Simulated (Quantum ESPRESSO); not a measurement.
# Angle-resolved view of the (110) face of bcc Cs (4-atom slab), part 3 of 5

Wanted: the bands by layer, the work function or ionisation potential, and valence spectra of the (110) face of bcc Cs (4-atom slab). Spin–orbit coupling is left out of the bands unless a step names it.

Quantum ESPRESSO 7.5; DFT, PBEsol, plane waves, ultrasoft GBRV pseudopotentials, scalar-relativistic.

So far, work function, upper face (eV): step 4 (planar potential and vacuum level) 2.10.

**5. Projected DOS and spectra**

projwfc.x splits the states by atom and shell, which the spectra need, since each shell has its own cross section.

projwfc.in

```
&projwfc
  prefix = 'pes'
  outdir = './tmp'
  filpdos = 'pes'
  ngauss = 0
  degauss = 0.01102
  DeltaE = 0.05
  Emin = -29.12
  Emax = 12.88
/
```

On the command line:

```console
$ OMP_NUM_THREADS=1 mpirun -n 4 projwfc.x -in projwfc.in > projwfc.out
```

What it wrote:

```text
[banner, memory and clock lines left out]
Program PROJWFC v.7.5 starts

          URL

     ./tmp/pes.save/

     IMPORTANT: XC functional enforced from input :
     Exchange-correlation= PBESOL
                           (   1   4  10   8   0   0   0)
     Any further DFT definition will be discarded
     Please, verify this is what you really want

     negative rho (up, down):  1.812E-06 0.000E+00

     Gaussian broadening (read from input): ngauss,degauss=   0    0.011020

     Calling projwave ....
     one sub-group per band group will be used

     linear algebra parallelized on   4 procs

  Problem Sizes
  natomwfc =           52
  nx       =           26
  nbnd     =           40
  nkstot   =           74
  npwx     =         4916
  nkb      =           72

     Atomic states used for projection
     (read from pseudopotential files):

     state #   1: atom   1 (Cs ), wfc  1 (l=0 m= 1)
     state #   2: atom   1 (Cs ), wfc  2 (l=1 m= 1)
     state #   3: atom   1 (Cs ), wfc  2 (l=1 m= 2)
     state #   4: atom   1 (Cs ), wfc  2 (l=1 m= 3)
     state #   5: atom   1 (Cs ), wfc  3 (l=2 m= 1)
     state #   6: atom   1 (Cs ), wfc  3 (l=2 m= 2)
     state #   7: atom   1 (Cs ), wfc  3 (l=2 m= 3)
     state #   8: atom   1 (Cs ), wfc  3 (l=2 m= 4)
     state #   9: atom   1 (Cs ), wfc  3 (l=2 m= 5)
     state #  10: atom   1 (Cs ), wfc  4 (l=0 m= 1)
     state #  11: atom   1 (Cs ), wfc  5 (l=1 m= 1)
     state #  12: atom   1 (Cs ), wfc  5 (l=1 m= 2)
     state #  13: atom   1 (Cs ), wfc  5 (l=1 m= 3)
     state #  14: atom   2 (Cs ), wfc  1 (l=0 m= 1)
     state #  15: atom   2 (Cs ), wfc  2 (l=1 m= 1)
     state #  16: atom   2 (Cs ), wfc  2 (l=1 m= 2)
[...]
state #  45: atom   4 (Cs ), wfc  3 (l=2 m= 2)
     state #  46: atom   4 (Cs ), wfc  3 (l=2 m= 3)
     state #  47: atom   4 (Cs ), wfc  3 (l=2 m= 4)
     state #  48: atom   4 (Cs ), wfc  3 (l=2 m= 5)
     state #  49: atom   4 (Cs ), wfc  4 (l=0 m= 1)
     state #  50: atom   4 (Cs ), wfc  5 (l=1 m= 1)
     state #  51: atom   4 (Cs ), wfc  5 (l=1 m= 2)
     state #  52: atom   4 (Cs ), wfc  5 (l=1 m= 3)

 k =   0.0000000000  0.0000000000  0.0000000000
==== e(   1) =   -23.16055 eV ====
     psi = 0.486*[#   1]+0.486*[#  40]+0.005*[#  24]+0.005*[#  37]+0.004*[#   5]
          +0.004*[#  44]+0.001*[#  23]+0.001*[#  36]
    |psi|^2 = 1.000
==== e(   2) =   -23.16055 eV ====
     psi = 0.487*[#   1]+0.487*[#  40]+0.004*[#   5]+0.004*[#  24]+0.004*[#  37]
          +0.004*[#  44]+0.002*[#  23]+0.002*[#  36]+0.001*[#  18]+0.001*[#  31]

    |psi|^2 = 1.000
==== e(   3) =   -22.94824 eV ====
     psi = 0.483*[#  14]+0.483*[#  27]+0.005*[#  11]+0.005*[#  24]+0.005*[#  37]
          +0.005*[#  50]+0.002*[#  10]+0.002*[#  23]+0.002*[#  36]+0.002*[#  49]
          +0.001*[#   5]+0.001*[#  18]+0.001*[#  31]+0.001*[#  44]
    |psi|^2 = 1.000
==== e(   4) =   -22.94439 eV ====
     psi = 0.476*[#  14]+0.476*[#  27]+0.010*[#  18]+0.010*[#  31]+0.005*[#  24]
          +0.005*[#  37]+0.004*[#  11]+0.004*[#  50]+0.002*[#  22]+0.002*[#  35]
          +0.001*[#   5]+0.001*[#  10]+0.001*[#  44]+0.001*[#  49]
    |psi|^2 = 1.000
==== e(   5) =    -9.97044 eV ====
     psi = 0.469*[#   2]+0.469*[#  41]+0.016*[#  15]+0.016*[#  28]+0.011*[#  24]
          +0.011*[#  37]+0.003*[#  23]+0.003*[#  36]
    |psi|^2 = 1.000
==== e(   6) =    -9.96877 eV ====
     psi = 0.476*[#   2]+0.476*[#  41]+0.010*[#  15]+0.010*[#  28]+0.007*[#  24]
          +0.007*[#  37]+0.003*[#  23]+0.003*[#  36]+0.002*[#  18]+0.002*[#  31]

    |psi|^2 = 1.000
==== e(   7) =    -9.88097 eV ====
     psi = 0.315*[#   4]+0.315*[#  43]+0.157*[#   3]+0.157*[#  42]+0.015*[#  13]
          +0.015*[#  52]+0.008*[#  12]+0.008*[#  51]+0.002*[#  17]+0.002*[#  30]

    |psi|^2 = 1.000
==== e(   8) =    -9.88088 eV ====
     psi = 0.315*[#   4]+0.315*[#  43]+0.157*[#   3]+0.157*[#  42]+0.015*[#  13]
          +0.015*[#  52]+0.008*[#  12]+0.008*[#  51]+0.001*[#  17]+0.001*[#  20]
          +0.001*[#  30]+0.001*[#  33]
    |psi|^2 = 1.000
==== e(   9) =    -9.86266 eV ====
     psi = 0.307*[#   3]+0.307*[#  42]+0.154*[#   4]+0.154*[#  43]+0.026*[#  12]
          +0.026*[#  51]+0.013*[#  13]+0.013*[#  52]
    |psi|^2 = 1.000
==== e(  10) =    -9.86266 eV ====
     psi = 0.307*[#   3]+0.307*[#  42]+0.154*[#   4]+0.154*[#  43]+0.026*[#  12]
          +0.026*[#  51]+0.013*[#  13]+0.013*[#  52]
    |psi|^2 = 1.000
==== e(  11) =    -9.76452 eV ====
     psi = 0.460*[#  15]+0.460*[#  28]+0.016*[#   2]+0.016*[#  41]+0.007*[#  11]
          +0.007*[#  50]+0.005*[#  23]+0.005*[#  36]+0.004*[#  24]+0.004*[#  37]
          +0.004*[#  10]+0.004*[#  49]+0.002*[#  18]+0.002*[#  31]+0.001*[#   5]
          +0.001*[#  44]
    |psi|^2 = 1.000
==== e(  12) =    -9.69804 eV ====
     psi = 0.318*[#  17]+0.318*[#  30]+0.159*[#  16]+0.159*[#  29]+0.011*[#  26]
          +0.011*[#  39]+0.005*[#  25]+0.005*[#  38]+0.001*[#   7]+0.001*[#  20]
          +0.001*[#  33]+0.001*[#  46]+0.001*[#   4]+0.001*[#  13]+0.001*[#  43]
          +0.001*[#  52]
    |psi|^2 = 1.000
==== e(  13) =    -9.68979 eV ====
     psi = 0.458*[#  15]+0.458*[#  28]+0.014*[#  24]+0.014*[#  37]+0.009*[#  11]
          +0.009*[#  50]+0.008*[#   2]+0.008*[#  41]+0.005*[#  10]+0.005*[#  49]
          +0.003*[#  23]+0.003*[#  36]+0.001*[#   5]+0.001*[#  44]
    |psi|^2 = 1.000
==== e(  14) =    -9.67290 eV ====
     psi = 0.307*[#  17]+0.307*[#  30]+0.153*[#  16]+0.153*[#  29]+0.023*[#  26]
          +0.023*[#  39]+0.011*[#  25]+0.011*[#  38]+0.001*[#   7]+0.001*[#  20]
          +0.001*[#  33]+0.001*[#  46]
    |psi|^2 = 1.000
==== e(  15) =    -9.66017 eV ====
     psi = 0.309*[#  16]+0.309*[#  29]+0.154*[#  17]+0.154*[#  30]+0.025*[#  25]
          +0.025*[#  38]+0.012*[#  26]+0.012*[#  39]
    |psi|^2 = 1.000
==== e(  16) =    -9.66002 eV ====
     psi = 0.305*[#  16]+0.305*[#  29]+0.153*[#  17]+0.153*[#  30]+0.028*[#  25]
          +0.028*[#  38]+0.014*[#  26]+0.014*[#  39]
    |psi|^2 = 1.000
[...]
+0.012*[#  50]+0.006*[#  14]+0.006*[#  27]+0.002*[#  24]+0.002*[#  37]
          +0.002*[#   1]+0.002*[#  40]
[...]
+0.066*[#  37]+0.009*[#   5]+0.009*[#  44]+0.005*[#   1]+0.005*[#  40]
          +0.003*[#  18]+0.003*[#  31]+0.002*[#  14]+0.002*[#  27]+0.002*[#  15]
          +0.002*[#  28]+0.002*[#  11]+0.002*[#  50]+0.001*[#   2]+0.001*[#  41]

[...]
+0.003*[#  28]+0.003*[#  14]+0.003*[#  27]
[...]
+0.001*[#  41]
[...]
+0.001*[#  36]
[...]
+0.001*[#   2]+0.001*[#  41]
[...]
+0.032*[#  35]+0.022*[#   9]+0.022*[#  48]
[...]
+0.044*[#  48]+0.011*[#  22]+0.011*[#  35]
[...]
+0.002*[#  28]+0.002*[#  41]
[...]
+0.032*[#  48]+0.022*[#  22]+0.022*[#  35]
[...]
+0.002*[#   2]+0.002*[#  41]+0.001*[#   8]+0.001*[#  47]
[...]
+0.044*[#  35]+0.011*[#   9]+0.011*[#  48]
[...]
+0.002*[#  36]+0.001*[#   8]+0.001*[#  47]
[...]
+0.001*[#  17]+0.001*[#  30]+0.001*[#  25]+0.001*[#  38]
[...]
+0.001*[#   5]+0.001*[#  44]
[...]
+0.001*[#  24]+0.001*[#  37]
[...]
+0.002*[#  47]+0.002*[#  18]+0.002*[#  31]
[...]
+0.001*[#   8]+0.001*[#  47]
[...]
+0.002*[#  52]
[...]
+0.002*[#  13]+0.002*[#  52]
[...]
+0.005*[#  26]+0.005*[#  39]
[...]
+0.001*[#  17]+0.001*[#  30]+0.001*[#  25]+0.001*[#  38]
[...]
k =   0.0000000000  0.0883883516  0.0000000000
[...]
+0.003*[#  44]+0.002*[#  13]+0.002*[#  52]
[...]
+0.001*[#  23]+0.001*[#  36]+0.001*[#   5]+0.001*[#  44]
[...]
+0.001*[#   5]
[...]
+0.010*[#  37]+0.003*[#  23]+0.003*[#  36]
[...]
+0.001*[#  49]
[...]
+0.001*[#  10]+0.001*[#  49]
[...]
+0.030*[#  51]+0.006*[#  13]+0.006*[#  52]
[...]
+0.001*[#  36]+0.001*[#  37]
[...]
+0.001*[#  13]+0.001*[#  25]+0.001*[#  38]+0.001*[#  52]
[...]
+0.001*[#  23]+0.001*[#  36]+0.001*[#  20]+0.001*[#  33]
[...]
+0.001*[#  41]
[...]
+0.003*[#  20]+0.003*[#  33]+0.003*[#  14]+0.003*[#  27]
[...]
+0.001*[#   2]+0.001*[#  41]
[...]
+0.001*[#  35]+0.001*[#  40]+0.001*[#  26]+0.001*[#  39]
[...]
+0.001*[#   2]+0.001*[#  41]
[...]
+0.002*[#  13]+0.002*[#  52]+0.001*[#   7]+0.001*[#  46]
[...]
+0.002*[#  52]
[...]
+0.002*[#  36]
[...]
+0.001*[#  48]+0.001*[#  52]
[...]
+0.002*[#  13]+0.002*[#  52]+0.001*[#  23]+0.001*[#  36]
[...]
+0.001*[#  44]
[...]
+0.001*[#  11]+0.001*[#  50]
[...]
k =   0.0000000000  0.1767767031  0.0000000000
[...]
+0.001*[#  21]+0.001*[#  34]+0.001*[#  23]+0.001*[#  36]
[...]
+0.001*[#  26]+0.001*[#  39]+0.001*[#  18]+0.001*[#  31]
[...]
+0.003*[#   5]+0.003*[#  44]+0.002*[#  15]+0.002*[#  28]
[...]
+0.004*[#  43]
[...]
+0.001*[#  28]
[...]
+0.002*[#  49]
[...]
+0.001*[#  51]
[...]
k =   0.0000000000  0.2651650547  0.0000000000
[...]
+0.001*[#  52]
[...]
k =   0.0000000000  0.3535534063  0.0000000000
[...]
k =   0.0000000000  0.4419417578  0.0000000000
[...]
k =   0.0000000000 -0.5303301094  0.0000000000
[...]
+0.001*[#  13]+0.001*[#  26]+0.001*[#  39]+0.001*[#  52]
[...]
psi = 0.183*[#   8]+0.183*[#  47]+0.152*[#  10]+0.152*[#
[... cut ...]
[...]
+0.001*[#  51]
[...]
+0.002*[#  12]+0.002*[#  51]+0.002*[#   9]+0.002*[#  48]
[...]
+0.002*[#  21]+0.002*[#  34]+0.002*[#  49]
[...]
+0.001*[#  47]
[...]
k =  -0.5000000000 -0.5303299324  0.0000000000
[...]
+0.001*[#   8]+0.001*[#  47]
[...]
+0.001*[#   8]+0.001*[#  47]
[...]
+0.001*[#  35]+0.001*[#  25]+0.001*[#  38]
[...]
+0.001*[#  38]
[...]
+0.001*[#  35]+0.001*[#  16]+0.001*[#  29]+0.001*[#  32]
[...]
+0.001*[#   8]+0.001*[#  47]
[...]
+0.001*[#  36]
[...]
+0.001*[#  21]+0.001*[#  34]+0.001*[#  50]
[...]
+0.001*[#  50]
[...]
+0.001*[#  11]+0.001*[#  12]+0.001*[#  50]+0.001*[#  51]
[...]
+0.001*[#  38]+0.001*[#  44]
[...]
+0.001*[#  20]+0.001*[#  33]+0.001*[#  46]
[...]
+0.001*[#  52]
[...]
+0.001*[#  27]
[...]
+0.002*[#  45]+0.001*[#  11]+0.001*[#  50]
[...]
+0.004*[#  29]+0.001*[#  19]+0.001*[#  32]
[...]
+0.001*[#  24]+0.001*[#  37]+0.001*[#  26]+0.001*[#  39]
[...]
+0.002*[#  23]+0.002*[#  36]+0.001*[#   4]+0.001*[#  43]
[...]
+0.001*[#  42]+0.001*[#   7]+0.001*[#  46]
[...]
+0.001*[#  42]+0.001*[#  25]+0.001*[#  38]
[...]
+0.001*[#  10]+0.001*[#  49]
    |psi|^2 = 0.986
==== e(  27) =     2.60722 eV ====
     psi = 0.182*[#   7]+0.182*[#  46]+0.096*[#  20]+0.096*[#  33]+0.050*[#   9]
[...]
+0.002*[#   3]+0.002*[#  42]
    |psi|^2 = 0.984
==== e(  28) =     2.80321 eV ====
     psi = 0.285*[#   7]+0.285*[#  46]+0.039*[#  23]+0.039*[#  36]+0.029*[#   5]
[...]
+0.001*[#   8]+0.001*[#  47]+0.001*[#  16]+0.001*[#  29]
    |psi|^2 = 0.982
==== e(  29) =     3.08523 eV ====
     psi = 0.121*[#   5]+0.121*[#  44]+0.092*[#   7]+0.092*[#  46]+0.076*[#   6]
[...]
+0.001*[#  34]+0.001*[#  42]
    |psi|^2 = 0.977
==== e(  30) =     3.23773 eV ====
     psi = 0.087*[#  21]+0.087*[#  34]+0.085*[#  26]+0.085*[#  39]+0.068*[#   6]
[...]
+0.001*[#  11]+0.001*[#  50]+0.001*[#   9]+0.001*[#  48]
    |psi|^2 = 0.977
==== e(  31) =     3.42700 eV ====
     psi = 0.200*[#   5]+0.200*[#  44]+0.086*[#  11]+0.086*[#  50]+0.045*[#  22]
[...]
+0.003*[#  21]+0.003*[#  34]
    |psi|^2 = 0.952
==== e(  32) =     3.44159 eV ====
     psi = 0.107*[#   5]+0.107*[#  44]+0.086*[#  11]+0.086*[#  50]+0.073*[#  20]
[...]
+0.001*[#  43]
    |psi|^2 = 0.832
==== e(  33) =     3.78401 eV ====
     psi = 0.088*[#   7]+0.088*[#  46]+0.083*[#  18]+0.083*[#  31]+0.082*[#  11]
[...]
+0.021*[#  32]+0.017*[#   8]+0.017*[#  47]+0.011*[#  26]+0.011*[#  39]
          +0.010*[#  13]+0.010*[#  52]+0.007*[#   9]+0.007*[#  48]+0.007*[#  25]
          +0.007*[#  38]+0.006*[#  12]+0.006*[#  51]+0.002*[#  15]+0.002*[#  28]

    |psi|^2 = 0.931
==== e(  34) =     3.98679 eV ====
     psi = 0.080*[#  18]+0.080*[#  31]+0.055*[#  12]+0.055*[#  51]+0.053*[#   8]
          +0.053*[#  47]+0.051*[#  20]+0.051*[#  33]+0.048*[#   5]+0.048*[#  44]
          +0.031*[#  13]+0.031*[#  52]+0.026*[#  11]+0.026*[#  50]+0.022*[#   6]
          +0.022*[#  45]+0.022*[#  10]+0.022*[#  49]+0.015*[#  21]+0.015*[#  34]
          +0.014*[#   9]+0.014*[#  25]+0.014*[#  38]+0.014*[#  48]+0.012*[#   7]
          +0.012*[#  46]+0.010*[#  22]+0.010*[#  35]+0.008*[#  19]+0.008*[#  32]
          +0.003*[#  23]+0.003*[#  36]+0.002*[#  26]+0.002*[#  39]+0.001*[#
```

Run time: 5 s. Hardware: 4 MPI ranks of Arm Neoverse V1, shared host; 20 s of CPU time.

Numbers from this step:

```yaml
zero_of_energy: Fermi level
share_of_occupied_states_in_no_projected_shell: 0.0011 of the occupied states in the window
dos_at_the_fermi_level: 5.218 states/eV/cell
```

The DOS has structure finer than the step of the table below, so its rows give means over 1 eV, whole bins alone (the curve runs from -24.5 to 3.14 eV). Peaks (eV: height): total -24.0: 18.1, -10.7: 53.4, 0.9: 14.4; Cs 5p -10.8: 51.1; Cs 5d 1.7: 10.2; Cs 6p -10.7: 1.31, 0.9: 6.05; Cs 6s -10.7: 0.216, 0.0: 1.61.

DOS against E, zero at the Fermi level; means over each step; values in states/eV/cell:

| E (eV) | total | Cs 5p | Cs 5d | Cs 6p | Cs 6s | Cs 5s |
| --- | --- | --- | --- | --- | --- | --- |
| -23 | 0.0223 | 0 | 3.6e-4 | 4.9e-4 | 1.7e-4 | 0.0212 |
| -22 | 0 | 0 | 0 | 0 | 0 | 0 |
| -21 | 0 | 0 | 0 | 0 | 0 | 0 |
| -20 | 0 | 0 | 0 | 0 | 0 | 0 |
| -19 | 0 | 0 | 0 | 0 | 0 | 0 |
| -18 | 0 | 0 | 0 | 0 | 0 | 0 |
| -17 | 0 | 0 | 0 | 0 | 0 | 0 |
| -16 | 0 | 0 | 0 | 0 | 0 | 0 |
| -15 | 0 | 0 | 0 | 0 | 0 | 0 |
| -14 | 0 | 0 | 0 | 0 | 0 | 0 |
| -13 | 0 | 0 | 0 | 0 | 0 | 0 |
| -12 | 0 | 0 | 0 | 0 | 0 | 0 |
| -11 | 21.1 | 20.3 | 0.318 | 0.473 | 0.0812 | 0 |
| -10 | 2.87 | 2.72 | 0.0472 | 0.0931 | 0.0106 | 0 |
| -9 | 0 | 0 | 0 | 0 | 0 | 0 |
| -8 | 0 | 0 | 0 | 0 | 0 | 0 |
| -7 | 0 | 0 | 0 | 0 | 0 | 0 |
| -6 | 0 | 0 | 0 | 0 | 0 | 0 |
| -5 | 0 | 0 | 0 | 0 | 0 | 0 |
| -4 | 0 | 0 | 0 | 0 | 0 | 0 |
| -3 | 0 | 0 | 0 | 0 | 0 | 0 |
| -2 | 0.100 | 0 | 4.5e-4 | 0.0107 | 0.0887 | 0 |
| -1 | 1.92 | 0 | 0.141 | 0.614 | 1.15 | 0 |
| 0 | 4.66 | 0 | 1.68 | 1.54 | 1.41 | 0 |
| 1 | 11.2 | 0 | 7.14 | 3.46 | 0.318 | 0 |
| 2 | 10.6 | 0 | 8.43 | 1.23 | 0.373 | 0 |

Sums over each group's atoms; a table of it gives point samples, which can step over narrow peaks. The DOS of the group by E, zero at the Fermi level; 7 of 20 lines; values in states/eV:

| E (eV) | layer 1: Cs 5p | other layers: Cs 5p | layer 2: Cs 5p | layer 3: Cs 5p | layer 2: Cs 5d | layer 3: Cs 5d | layer 1: Cs 5d |
| --- | --- | --- | --- | --- | --- | --- | --- |
| -24 | 0.00109 | 0.00109 | 3.7e-4 | 3.7e-4 | 0.0501 | 0.0501 | 0.0625 |
| -23 | 0 | 0 | 0 | 0 | 0 | 0 | 0 |
| -22 | 0 | 0 | 0 | 0 | 0 | 0 | 0 |
| -21 | 0 | 0 | 0 | 0 | 0 | 0 | 0 |
| -20 | 0 | 0 | 0 | 0 | 0 | 0 | 0 |
| -19 | 0 | 0 | 0 | 0 | 0 | 0 | 0 |
| -18 | 0 | 0 | 0 | 0 | 0 | 0 | 0 |
| -17 | 0 | 0 | 0 | 0 | 0 | 0 | 0 |
| -16 | 0 | 0 | 0 | 0 | 0 | 0 | 0 |
| -15 | 0 | 0 | 0 | 0 | 0 | 0 | 0 |
| -14 | 0 | 0 | 0 | 0 | 0 | 0 | 0 |
| -13 | 0 | 0 | 0 | 0 | 0 | 0 | 0 |
| -12 | 0 | 0 | 0 | 0 | 0 | 0 | 0 |
| -11 | 5.11 | 5.11 | 0.131 | 0.131 | 0.0337 | 0.0337 | 0.0507 |
| -10 | 0 | 0 | 1.4e-4 | 1.4e-4 | 0 | 0 | 0 |
| -9 | 0 | 0 | 0 | 0 | 0 | 0 | 0 |
| -8 | 0 | 0 | 0 | 0 | 0 | 0 | 0 |
| -7 | 0 | 0 | 0 | 0 | 0 | 0 | 0 |
| -6 | 0 | 0 | 0 | 0 | 0 | 0 | 0 |
| -5 | 0 | 0 | 0 | 0 | 0 | 0 | 0 |
| -4 | 0 | 0 | 0 | 0 | 0 | 0 | 0 |
| -3 | 0 | 0 | 0 | 0 | 0 | 0 | 0 |
| -2 | 0 | 0 | 0 | 0 | 0 | 0 | 0 |
| -1 | 0 | 0 | 0 | 0 | 0.0254 | 0.0254 | 0.0194 |
| 0 | 0 | 0 | 0 | 0 | 0.551 | 0.551 | 0.355 |
| 1 | 0 | 0 | 0 | 0 | 1.85 | 1.85 | 2.26 |
| 2 | 0 | 0 | 0 | 0 | 1.75 | 1.75 | 2.53 |

This run's widths, added to any smearing of the DOS itself: Gaussian 0.3 eV, Lorentzian 0.2 eV plus 0.03 an eV of depth. The intensity by binding energy, zero at the Fermi level; values in % of the maximum within 13 eV:

| binding energy (eV) | 21.2 eV | 40.8 eV | 600 eV | 1486.7 eV | 5414.7 eV |
| --- | --- | --- | --- | --- | --- |
| -1 | 0.0807 | 0.0949 | 0.103 | 0.0985 | 0.101 |
| 0 | 0.558 | 1.03 | 0.899 | 0.729 | 0.628 |
| 1 | 0.247 | 0.495 | 0.677 | 0.617 | 0.698 |
| 2 | 0.133 | 0.151 | 0.180 | 0.176 | 0.188 |
| 3 | 0.160 | 0.164 | 0.181 | 0.179 | 0.185 |
| 4 | 0.209 | 0.209 | 0.227 | 0.226 | 0.232 |
| 5 | 0.287 | 0.285 | 0.306 | 0.305 | 0.312 |
| 6 | 0.421 | 0.416 | 0.442 | 0.442 | 0.448 |
| 7 | 0.679 | 0.667 | 0.703 | 0.702 | 0.710 |
| 8 | 1.28 | 1.24 | 1.30 | 1.30 | 1.31 |
| 9 | 3.24 | 3.12 | 3.28 | 3.29 | 3.30 |
| 10 | 20.0 | 18.4 | 20.3 | 20.4 | 20.5 |
| 11 | 69.7 | 73.6 | 69.1 | 68.5 | 68.2 |
| 12 | - | 6.05 | 5.87 | 5.83 | 5.83 |
| 13 | - | 1.84 | 1.85 | 1.85 | 1.86 |
| 14 | - | 0.884 | 0.931 | 0.926 | 0.947 |
| 15 | - | 0.521 | 0.588 | 0.584 | 0.610 |
| 16 | - | 0.347 | 0.434 | 0.430 | 0.464 |
| 17 | - | 0.252 | 0.367 | 0.362 | 0.407 |
| 18 | - | 0.197 | 0.354 | 0.347 | 0.409 |
| 19 | - | 0.166 | 0.394 | 0.384 | 0.473 |
| 20 | - | 0.155 | 0.513 | 0.498 | 0.638 |
| 21 | - | 0.172 | 0.814 | 0.786 | 1.04 |
| 22 | - | 0.261 | 1.72 | 1.66 | 2.23 |
| 23 | - | 0.772 | 6.45 | 6.23 | 8.47 |
| 24 | - | 3.08 | 25.6 | 24.5 | 33.3 |

Maxima picked by a test of local sharpness, so broad peaks and shoulders can be missing; peaks within 0.45 eV of a curve's cut are left out. Valence peaks, by row:

| photon energy (eV) | binding energy (eV) | height (% of the maximum within 13 eV) | main shell | its share (%) |
| --- | --- | --- | --- | --- |
| 21.2 | 10.74 | 100 | Cs 5p | 99.71 |
| 40.8 | 10.74 | 100 | Cs 5p | 99.44 |
| 600 | 23.94 | 26.1 | Cs 5s | 99.46 |
| 600 | 10.69 | 100 | Cs 5p | 99.58 |
| 1487 | 23.94 | 25.07 | Cs 5s | 99.52 |
| 1487 | 10.69 | 100 | Cs 5p | 99.68 |
| 5415 | 23.94 | 34.04 | Cs 5s | 99.71 |
| 5415 | 10.69 | 100 | Cs 5p | 99.77 |

(Part 3 of 5 ends here.)

[Logs are printed without paths, hosts, clocks, repeated set-up lines and the standing remarks that a program may print on its own settings, such as how far it seeks lower states.]

[Hosts, paths, dates, database ids (printed as entryN), source tags and the programs' standing remarks are cut or masked in the printed files.]

[Maps of the electrostatic potential energy from the unnamed code leave out the sawtooth potential of an applied field or a dipole correction, so their vacuum need not be flat; work functions include it.]
